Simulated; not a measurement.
## PdCl2 (R-3) as a reference phase

Wanted: PdCl2 (R-3) at rest, in the settings of the defect cells.

Program: an electronic-structure code. Level of theory: plane-wave PAW DFT, PBEsol; relaxation of a reference phase for chemical potentials; PAW set soft_1. Results are calculated unless marked as measured.

### 1. The structure

It takes space group R-3 (No. 148, trigonal). The conventional cell has a = 13.144 Å, b = 13.144 Å, c = 8.911 Å, α = 90.00°, β = 90.00°, γ = 120.00°. Nearest to Pd lie 4 Cl at 2.32 to 2.33 Å. Nearest to Cl lie 2 Pd at 2.32 to 2.33 Å. Cl has 2 Pd at 2.32 Å nearest. Farther neighbours and most contacts between anions are not listed.

### 2. Reference phase

Lattice and positions are set free, within the symmetry that the program keeps.

The input, pbesol/input.yaml:

```yaml
crystal:
  lattice:
    - [6.5718929, 3.7942842, 2.9702367]
    - [-6.5718929, 3.7942842, 2.9702367]
    - [0.0, -7.5885683, 2.9702367]
  atoms:
    - { symbol: Pd, position: [0.67993737, 0.94684054, 0.91343663] }
    - { symbol: Pd, position: [0.94684054, 0.91343663, 0.67993737] }
    - { symbol: Pd, position: [0.91343663, 0.67993737, 0.94684054] }
    - { symbol: Pd, position: [0.32006263, 0.05315946, 0.08656337] }
    - { symbol: Pd, position: [0.05315946, 0.08656337, 0.32006263] }
    - { symbol: Pd, position: [0.08656337, 0.32006263, 0.05315946] }
    - { symbol: Cl, position: [0.73627441, 0.03403248, 0.23149063] }
    - { symbol: Cl, position: [0.03403248, 0.23149063, 0.73627441] }
    - { symbol: Cl, position: [0.23149063, 0.73627441, 0.03403248] }
    - { symbol: Cl, position: [0.26372559, 0.96596752, 0.76850937] }
    - { symbol: Cl, position: [0.96596752, 0.76850937, 0.26372559] }
    - { symbol: Cl, position: [0.76850937, 0.26372559, 0.96596752] }
    - { symbol: Cl, position: [0.13659936, 0.40125756, 0.36822728] }
    - { symbol: Cl, position: [0.36822728, 0.13659936, 0.40125756] }
    - { symbol: Cl, position: [0.40125756, 0.36822728, 0.13659936] }
    - { symbol: Cl, position: [0.86340064, 0.59874244, 0.63177272] }
    - { symbol: Cl, position: [0.63177272, 0.86340064, 0.59874244] }
    - { symbol: Cl, position: [0.59874244, 0.63177272, 0.86340064] }
basis:
  ecutwfc: 420
  xc_grid: 2
hamiltonian:
  xc: pbesol
  pseudopotentials: { kind: paw, paw: { folder: soft_1 }, xc_functional: pbe }
kpoints:
  mp_grid: { grid: [4, 4, 4] }
scf:
  occupations: { method: fermi_dirac, width: 0.01 }
  max_iter: 150
output:
  forces: true
  stress: true
relax:
  f_tol: 0.01
  max_steps: 60
  cell: {}
checkpoint:
  write: "../pbesol.run"
  compress: false
  write_wavefunctions: false
  write_every: 100000
```

On the command line:

```sh
$ dft run input.yaml --threads 4 --pin off --max-ram 7536MiB --backend cpu --events-out ev --progress --plain --runs-dir out
```

Numbers of over 12 decimals in the logs are rounded to 6 here.

What it wrote:

```text
[... repeated set-up lines and file paths are left out, and long positions are rounded to six places ...]
Engine: dft, aarch64-unknown-linux-gnu
Pseudopotentials: kind: paw
Pseudopotential: Pd, paw, valence charge 18, recommended cutoff 420 eV (normal), soft_1/Pd.paw
Pseudopotential: Cl, paw, valence charge 7, recommended cutoff 420 eV (normal), soft_1/Cl.paw
Functional definition: PBEsol
  exchange = pbesol_x
  correlation = pbesol_c
Crystal: 18 atoms, lattice volume = 444.388 Å³
Basis set: ecut = 420 eV, 8637 PW (Γ), exchange–correlation on 120×120×120 points (8 copies of the dense FFT grid, shifted against one another)
Bands: 116, of which v1, the nominal top of the filled ones, is band 96 counted from 1 (95 counted from 0)
Symmetry: 6 space group operations
Space group: R-3 (ITA 148), of the structure as read, at distance tolerance 7.6e-5 Å
k-points: 14 of 64
Non-local potential: Pd, projectors of the file, l = 0: 2, l = 1: 2, l = 2: 2, l = 3: 1
Non-local potential: Cl, projectors of the file, l = 0: 2, l = 1: 2, l = 2: 1
PAW form: soft (Blöchl's): semilocal exchange-correlation on the pseudo side does not see the compensation charge
PAW frozen core: Pd, regenerated for the run's functional, and the local potential with it (the file was generated under x = pbe(κ = 0.804, μ = 0.219515), c = pbe(β = 0.066725))
PAW frozen core: Cl, regenerated for the run's functional, and the local potential with it (the file was generated under x = pbe(κ = 0.804, μ = 0.219515), c = pbe(β = 0.066725))
PAW one-centre angular grid: Pd, 590 points (default); XC on 64 Gauss nodes
PAW one-centre angular grid: Cl, 110 points (default); XC on 64 Gauss nodes
Initial density: superposition of atomic densities (chi_scale 0.1, normalization cell, long waves kept (reshape's long-wave potential 0.40 eV rms))
Initial wavefunctions: pseudopotential atomic-orbital guess
Functional: x = pbesol(κ = 0.804, μ = 0.123457), c = pbesol(β = 0.046)
SCF iter   1: F=—  HF=-54182.207687 eV  |F-HF|=—  |Δ(HF+E_count)|=         —  Δρ=5.40e-2  dr2=1.19e1  ethr=3.10e-3  ⟨swp⟩=6.9  Hψ=6742  notcnv=0  defer=23
preconditioner: auto → Resta (q_TF=auto, 2.372 Å⁻¹)  ε∞=5.6  [insulator: Δε(μ)=1.669 eV  Ē_g=9.891 eV  σ=0.010 eV  W_gap=1.00  n_scr=98 (ndim 8)  ℏωp=21.1 eV  f_vac=0.173  D(μ)=0.00/eV (n_scr^D=0)  ε∞_Penn≈5.6]
SCF iter   2: F=—  HF=-54179.481878 eV  |F-HF|=—  |Δ(HF+E_count)|=    2.73e0  Δρ=2.65e-2  dr2=2.67e0  ethr=3.10e-3  ⟨swp⟩=2.6  Hψ=2625  notcnv=0  defer=194
SCF iter   3: F=—  HF=-54178.717950 eV  |F-HF|=—  |Δ(HF+E_count)|=   7.64e-1  Δρ=4.59e-3  dr2=1.19e-1  ethr=1.39e-3  ⟨swp⟩=2.2  Hψ=2353  notcnv=0  defer=195
SCF iter   4: F=—  HF=-54178.714643 eV  |F-HF|=—  |Δ(HF+E_count)|=   3.31e-3  Δρ=3.81e-3  dr2=1.02e-1  ethr=6.19e-5  ⟨swp⟩=3.0  Hψ=3280  notcnv=0  defer=196
SCF iter   5: F=—  HF=-54178.699890 eV  |F-HF|=—  |Δ(HF+E_count)|=   1.48e-2  Δρ=8.60e-4  dr2=6.70e-3  ethr=5.31e-5  ⟨swp⟩=3.0  Hψ=2293  notcnv=0  defer=196
SCF iter   6: F=—  HF=-54178.702572 eV  |F-HF|=—  |Δ(HF+E_count)|=   2.68e-3  Δρ=3.11e-4  dr2=7.44e-4  ethr=3.49e-6  ⟨swp⟩=2.0  Hψ=2352  notcnv=0  defer=196
SCF iter   7: F=—  HF=-54178.703139 eV  |F-HF|=—  |Δ(HF+E_count)|=   5.68e-4  Δρ=1.24e-4  dr2=1.12e-4  ethr=3.87e-7  ⟨swp⟩=2.0  Hψ=2244  notcnv=0  defer=196
SCF iter   8: F=—  HF=-54178.703316 eV  |F-HF|=—  |Δ(HF+E_count)|=   1.77e-4  Δρ=4.02e-5  dr2=1.44e-5  ethr=5.81e-8  ⟨swp⟩=2.0  Hψ=2416  notcnv=0  defer=196
SCF iter   9: F=—  HF=-54178.703852 eV  |F-HF|=—  |Δ(HF+E_count)|=   5.36e-4  Δρ=1.35e-5  dr2=1.91e-6  ethr=7.51e-9  ⟨swp⟩=2.0  Hψ=2434  notcnv=0  defer=196
SCF iter  10: F=-54178.703854 eV  HF=-54178.703854 eV  |F-HF|=6.65e-8  |Δ(HF+E_count)|=   1.79e-6  Δρ=3.59e-6  dr2=9.18e-8  ethr=5.21e-11  ⟨swp⟩=4.0  Hψ=6789  notcnv=0
SCF 1 converged in 10 iterations: F = -54178.703854 eV  dr2 = 9.18e-8
  greatest PAW one-centre occupation: 0.999 electrons in one spin orbital (limit 2), on the Pd atom at site 4 (counted from 0), in its partial waves of l = 0
relax step   1: F+E_penalty+E_count = -54178.70385368 eV  Δ(F+E_penalty+E_count) = +0.000e0 eV  max|allowed force component| = 3.180e-1 eV/Å  Δτ_max = 0.0000 Å  P = -1.733 GPa  Ω = 444.388 Å³  (10 SCF iters, dr2 threshold 1.00e-7 eV, accepted)
[... the SCF cycles and remarks between the steps are left out from here to the last step ...]
relax step   2: F+E_penalty+E_count = -54178.78288787 eV  Δ(F+E_penalty+E_count) = -7.903e-2 eV  max|allowed force component| = 6.145e-2 eV/Å  Δτ_max = 0.0429 Å  P = -0.113 GPa  Ω = 442.291 Å³  energy of the carried Pulay correction = +2.330e-4 eV  (7 SCF iters, dr2 threshold 1.80e-6 eV, accepted)
relax step   3: F+E_penalty+E_count = -54178.78966233 eV  Δ(F+E_penalty+E_count) = -6.774e-3 eV  max|allowed force component| = 2.897e-2 eV/Å  Δτ_max = 0.0193 Å  P = +0.087 GPa  Ω = 443.863 Å³  energy of the carried Pulay correction = +5.826e-5 eV  (7 SCF iters, dr2 threshold 2.36e-7 eV, accepted)
relax step   4: F+E_penalty+E_count = -54178.80179615 eV  Δ(F+E_penalty+E_count) = -1.213e-2 eV  max|allowed force component| = 2.608e-2 eV/Å  Δτ_max = 0.0653 Å  P = +0.117 GPa  Ω = 440.952 Å³  energy of the carried Pulay correction = +3.823e-4 eV  (8 SCF iters, dr2 threshold 5.25e-8 eV, accepted)
relax step   5: F+E_penalty+E_count = -54178.82488057 eV  Δ(F+E_penalty+E_count) = -2.308e-2 eV  max|allowed force component| = 3.646e-2 eV/Å  Δτ_max = 0.1921 Å  P = -0.081 GPa  Ω = 439.267 Å³  energy of the carried Pulay correction = +5.708e-4 eV  (9 SCF iters, dr2 threshold 4.68e-8 eV, accepted)
relax step   6: F+E_penalty+E_count = -54178.82939636 eV  Δ(F+E_penalty+E_count) = -4.516e-3 eV  max|allowed force component| = 5.671e-2 eV/Å  Δτ_max = 0.0786 Å  P = -0.144 GPa  Ω = 445.236 Å³  energy of the carried Pulay correction = -9.382e-5 eV  (9 SCF iters, dr2 threshold 8.31e-8 eV, accepted)
relax step   7: F+E_penalty+E_count = -54178.82951753 eV  Δ(F+E_penalty+E_count) = -1.212e-4 eV  max|allowed force component| = 5.036e-2 eV/Å  Δτ_max = 0.0510 Å  P = +0.002 GPa  Ω = 454.568 Å³  energy of the carried Pulay correction = -1.115e-3 eV  (8 SCF iters, dr2 threshold 2.10e-7 eV, accepted)
relax step   8: F+E_penalty+E_count = -54178.83445672 eV  Δ(F+E_penalty+E_count) = -4.939e-3 eV  max|allowed force component| = 4.738e-3 eV/Å  Δτ_max = 0.0363 Å  P = +0.006 GPa  Ω = 450.158 Å³  energy of the carried Pulay correction = -6.354e-4 eV  (8 SCF iters, dr2 threshold 1.59e-7 eV, accepted)
relax step   9: F+E_penalty+E_count = -54178.83558016 eV  Δ(F+E_penalty+E_count) = -1.123e-3 eV  max|allowed force component| = 1.298e-2 eV/Å  Δτ_max = 0.0307 Å  P = -0.004 GPa  Ω = 446.952 Å³  energy of the carried Pulay correction = -2.833e-4 eV  (11 SCF iters, accepted)
relax step  10: F+E_penalty+E_count = -54178.83574063 eV  Δ(F+E_penalty+E_count) = -1.605e-4 eV  max|allowed force component| = 3.715e-2 eV/Å  Δτ_max = 0.0240 Å  P = -0.039 GPa  Ω = 444.879 Å³  energy of the carried Pulay correction = -5.434e-5 eV  (9 SCF iters, dr2 threshold 1.05e-8 eV, rejected (line search))
relax step  11: F+E_penalty+E_count = -54178.83627648 eV  Δ(F+E_penalty+E_count) = -6.963e-4 eV  max|allowed force component| = 5.844e-3 eV/Å  Δτ_max = 0.0092 Å  P = -0.009 GPa  Ω = 446.130 Å³  energy of the carried Pulay correction = -1.927e-4 eV  (10 SCF iters, accepted)
relax step  12: F+E_penalty+E_count = -54178.83665106 eV  Δ(F+E_penalty+E_count) = -3.746e-4 eV  max|allowed force component| = 8.674e-3 eV/Å  Δτ_max = 0.0134 Å  P = +0.002 GPa  Ω = 444.953 Å³  energy of the carried Pulay correction = -6.259e-5 eV  (10 SCF iters, accepted)
Initial wavefunctions: pseudopotential atomic-orbital guess (no wavefunctions were taken with the density)
iter 1 solved again at ethr=1.59e-6 eV; its pass at ethr=3.10e-3 eV (dr2=3.05e-3 eV) is discarded
SCF iter   1: F=—  HF=-54178.836161 eV  |F-HF|=—  |Δ(HF+E_count)|=         —  Δρ=1.67e-5  dr2=6.15e-8  ethr=1.59e-6  ⟨swp⟩=5.2  Hψ=11696  notcnv=0
eigensolver tolerance schedule: the retry pair's looser diagonalisation over-reported the residual by 49598.11 of it (diagonalisation noise at an unbounded share of the residual, at the tolerance the schedule requests for it); [...]
SCF iter   2: F=—  HF=-54178.836710 eV  |F-HF|=—  |Δ(HF+E_count)|=   5.49e-4  Δρ=8.66e-6  dr2=3.77e-8  ethr=3.20e-11  ⟨swp⟩=4.0  Hψ=5053  notcnv=0
SCF iter   3: F=—  HF=-54178.836717 eV  |F-HF|=—  |Δ(HF+E_count)|=   6.85e-6  Δρ=5.25e-6  dr2=4.47e-9  ethr=1.96e-11  ⟨swp⟩=2.0  Hψ=2421  notcnv=0
SCF iter   4: F=—  HF=-54178.836721 eV  |F-HF|=—  |Δ(HF+E_count)|=   4.36e-6  Δρ=8.87e-7  dr2=3.57e-10  ethr=2.33e-12  ⟨swp⟩=2.0  Hψ=2632  notcnv=0
SCF iter   5: F=-54178.836721 eV  HF=-54178.836721 eV  |F-HF|=1.46e-11  |Δ(HF+E_count)|=   1.15e-7  Δρ=1.37e-7  dr2=7.12e-11  ethr=1.00e-12  ⟨swp⟩=4.0  Hψ=5208  notcnv=0
SCF 13 converged in 5 iterations: F = -54178.836721 eV  dr2 = 7.12e-11
relax step  13: F+E_penalty+E_count = -54178.83672137 eV  Δ(F+E_penalty+E_count) = -7.031e-5 eV  max|allowed force component| = 8.674e-3 eV/Å  Δτ_max = 0.0000 Å  P = +0.002 GPa  Ω = 444.953 Å³  stress off target by 1.19e-2 GPa  SCF on the basis re-selected at this cell (its energy is not comparable with the rows above)  (5 SCF iters)
basis re-selected at this cell: Δ(F+E_penalty+E_count) = -7.031e-5 eV, ΔP = -0.000 GPa vs the last step (what re-selecting the basis moved, of the pressure what is left beyond the Pulay correction that the steps carried, after the strain that the cell walked [...]
SCF converged after 5 iterations
Free energy (F): -54178.836721 eV
Harris-Foulkes:  -54178.836721 eV  (|F-HF|=1.46e-11)
Internal energy: -54178.836721 eV  (E = F + TS)
E sigma→0 (E₀):  -54178.836721 eV
Fermi energy:    5.047735 eV
--- Per-component energies (eV) ---
  E_band       = -2609.969148
  E_kinetic    = 4509.153603
  E_local      = -29182.325409  (includes V_loc(G=0)·N_el)
  E_nonlocal   = 2620.972396
  E_hartree    = 12232.404266
  E_xc         = -2092.191548
  E_vxc        = -2426.852344  (∫ρ·V_xc dr)
  E_paw        = -30169.862867  (= ΣΔE_a)
  E_vpaw       = -2595.729165  (= ΣTr[D̂ρ^β])
  E_aug_tail   = 0.002578  (compensation charges beyond the density's cutoff)
  E_ewald      = -12099.746079
  E_core_change = 2.756338  (= ΣΔE_core)
  E_smearing   = -0.000000  (= −TS)
  E_closure    = 0.000000  (closes the sum)
  Σ components = -54178.836721   (vs F -54178.836721, Δ=0.00e0)
--- Forces (eV/Å), atoms counted from 1 ---
  atom   1  Pd     0.00631928     0.00636736     0.00114869
  atom   2  Pd     0.00235466    -0.00865634     0.00114869
  atom   3  Pd    -0.00867394     0.00228897     0.00114869
  atom   4  Pd    -0.00631928    -0.00636736    -0.00114869
  atom   5  Pd    -0.00235466     0.00865634    -0.00114869
  atom   6  Pd     0.00867394    -0.00228897    -0.00114869
  atom   7  Cl    -0.00131120    -0.00378972    -0.00161434
  atom   8  Cl    -0.00262639     0.00303039    -0.00161434
  atom   9  Cl     0.00393759     0.00075933    -0.00161434
  atom  10  Cl     0.00131120     0.00378972     0.00161434
  atom  11  Cl     0.00262639    -0.00303039     0.00161434
  atom  12  Cl    -0.00393759    -0.00075933     0.00161434
  atom  13  Cl    -0.00508081    -0.00008069    -0.00044829
  atom  14  Cl     0.00261028    -0.00435977    -0.00044829
  atom  15  Cl     0.00247053     0.00444046    -0.00044829
  atom  16  Cl     0.00508081     0.00008069     0.00044829
  atom  17  Cl    -0.00261028     0.00435977     0.00044829
  atom  18  Cl    -0.00247053    -0.00444046     0.00044829
  max |Σ_I F_I| component: 1.13e-17 eV/Å
--- Stress (GPa, compression-positive) ---
        0.008323       0.000000      -0.000000
       -0.000000       0.008323      -0.000000
        0.000000      -0.000000      -0.011886
  P = ⅓ Tr σ = 0.0016 GPa (0.016 kbar)
--- Relaxed structure (12 steps of the walk, 11 accepted, 1 SCFs on fresh bases) ---
  F+E_penalty+E_count = -54178.83672137 eV   max|allowed force component| = 8.674e-3 eV/Å   (the final SCF, on the basis selected at the relaxed cell)
  cell:  # Å, volume = 444.9535 Å³
    - [6.564837, 3.790210, 2.980410]
    - [-6.564837, 3.790210, 2.980410]
    - [-2.9305771050990533e-18, -7.580421, 2.980410]
  atoms:
    - { symbol: Pd, position: [0.688171, 0.964335, 0.896951] }
    - { symbol: Pd, position: [0.964335, 0.896951, 0.688171] }
    - { symbol: Pd, position: [0.896951, 0.688171, 0.964335] }
    - { symbol: Pd, position: [0.311829, 0.035665, 0.103049] }
    - { symbol: Pd, position: [0.035665, 0.103049, 0.311829] }
    - { symbol: Pd, position: [0.103049, 0.311829, 0.035665] }
    - { symbol: Cl, position: [0.726059, 0.067905, 0.208066] }
    - { symbol: Cl, position: [0.067905, 0.208066, 0.726059] }
    - { symbol: Cl, position: [0.208066, 0.726059, 0.067905] }
    - { symbol: Cl, position: [0.273941, 0.932095, 0.791934] }
    - { symbol: Cl, position: [0.932095, 0.791934, 0.273941] }
    - { symbol: Cl, position: [0.791934, 0.273941, 0.932095] }
    - { symbol: Cl, position: [0.136782, 0.411041, 0.344768] }
    - { symbol: Cl, position: [0.344768, 0.136782, 0.411041] }
    - { symbol: Cl, position: [0.411041, 0.344768, 0.136782] }
    - { symbol: Cl, position: [0.863218, 0.588959, 0.655232] }
    - { symbol: Cl, position: [0.655232, 0.863218, 0.588959] }
    - { symbol: Cl, position: [0.588959, 0.655232, 0.863218] }
```

The job ended after 3 min (4 threads of Arm Neoverse V2, shared host; peak memory 1.5 GiB; 11 min of CPU time).

Relaxation path:

```tsv
step	energy less that of the first step (eV)	largest force component (eV/Å)	pressure (GPa)	volume (Å³)
1	0.0000	0.3180	-1.73	444.39
2	-0.0790	0.0615	-0.11	442.29
3	-0.0858	0.0290	0.09	443.86
4	-0.0979	0.0261	0.12	440.95
5	-0.1210	0.0365	-0.08	439.27
6	-0.1255	0.0567	-0.14	445.24
7	-0.1257	0.0504	0.00	454.57
8	-0.1306	0.0047	0.01	450.16
9	-0.1317	0.0130	0.00	446.95
10	-0.1319	0.0371	-0.04	444.88
11	-0.1324	0.0058	-0.01	446.13
12	-0.1328	0.0087	0.00	444.95
13*	-0.1329	0.0087	0.00	444.95
```

Relaxation steps marked * repeat the geometry before them on a plane-wave basis chosen anew for their cell, so energy and pressure can jump there. Relaxation step 10 was tried and not accepted.

The run keeps the 6 symmetry operations that it works with, so distortions that break them were not tested.

```tsv
conventional cell, symmetrised	before	after	change
a (Å)	13.144	13.130	-0.1 %
b (Å)	13.144	13.130	-0.1 %
c (Å)	8.911	8.941	+0.3 %
volume (Å³/atom)	24.69	24.72	+0.1 %
```

The atoms that moved most (Å, as changes of fractional coordinates times the final cell):

```tsv
atom	dx	dy	dz	length
Cl10	0.289	-0.267	-0.001	0.394
Cl7	-0.289	0.267	0.001	0.394
Cl9	-0.087	-0.384	0.001	0.394
Cl11	-0.376	-0.117	-0.001	0.394
Cl12	0.087	0.384	-0.001	0.394
Cl8	0.376	0.117	0.001	0.394
Pd3	-0.162	-0.164	0.028	0.232
Pd1	-0.061	0.222	0.028	0.232
```

The relaxed structure:

```xyz
18
Lattice="6.5648 3.7902 2.9804 -6.5648 3.7902 2.9804 0.0000 -7.5804 2.9804" Properties=species:S:1:pos:R:3 pbc="T T T"
Pd   -1.8130   -0.5359    7.5984
Pd    0.4424    1.8380    7.5984
Pd    1.3706   -1.3021    7.5984
Pd    1.8130    0.5359    1.3428
Pd   -0.4424   -1.8380    1.3428
Pd   -1.3706    1.3021    1.3428
Cl    4.3207    1.4321    2.9865
Cl   -0.9201   -4.4578    2.9865
Cl   -3.4005    3.0258    2.9865
Cl   -4.3207   -1.4321    5.9548
Cl    0.9201    4.4578    5.9548
Cl    3.4005   -3.0258    5.9548
Cl   -1.8005   -0.5371    2.6603
Cl    1.3654   -1.2907    2.6603
Cl    0.4351    1.8278    2.6603
Cl    1.8005    0.5371    6.2809
Cl   -1.3654    1.2907    6.2809
Cl   -0.4351   -1.8278    6.2809
```

This step gave:

* energy per atom on the program's zero: -3009.9354 eV

The relaxation ends with a largest force component of 0.0087 eV/Å and a pressure of 0.00 GPa.

### 3. Summary of results

```json
{"formation energy from Pd (fcc) and Cl (Cl2 molecule)": "-0.562 eV/atom", "volume per atom, start and end": "24.69 and 24.72 Å³", "cell vectors at the end, lengths": "8.145, 8.145, 8.145 Å"}
```

In words: The cell grew by 0.1 % in volume. First to last step the energy falls by 0.133 eV, across changes of basis; the largest move, 0.39 Å, is that of Cl10 and 5 other atoms alike. The energy per atom is on the program's own zero and has a meaning only in differences between runs alike.

[Logs are printed without paths, hosts, clocks, repeated set-up lines and the standing remarks that a program may print on its own settings, such as how far it seeks lower states.]

[Elemental Th, Pa, Ac and Ra were run at their measured lattice, without relaxation.]

[Hosts, paths, dates, database ids (printed as entryN), source tags and the programs' standing remarks are cut or masked in the printed files.]
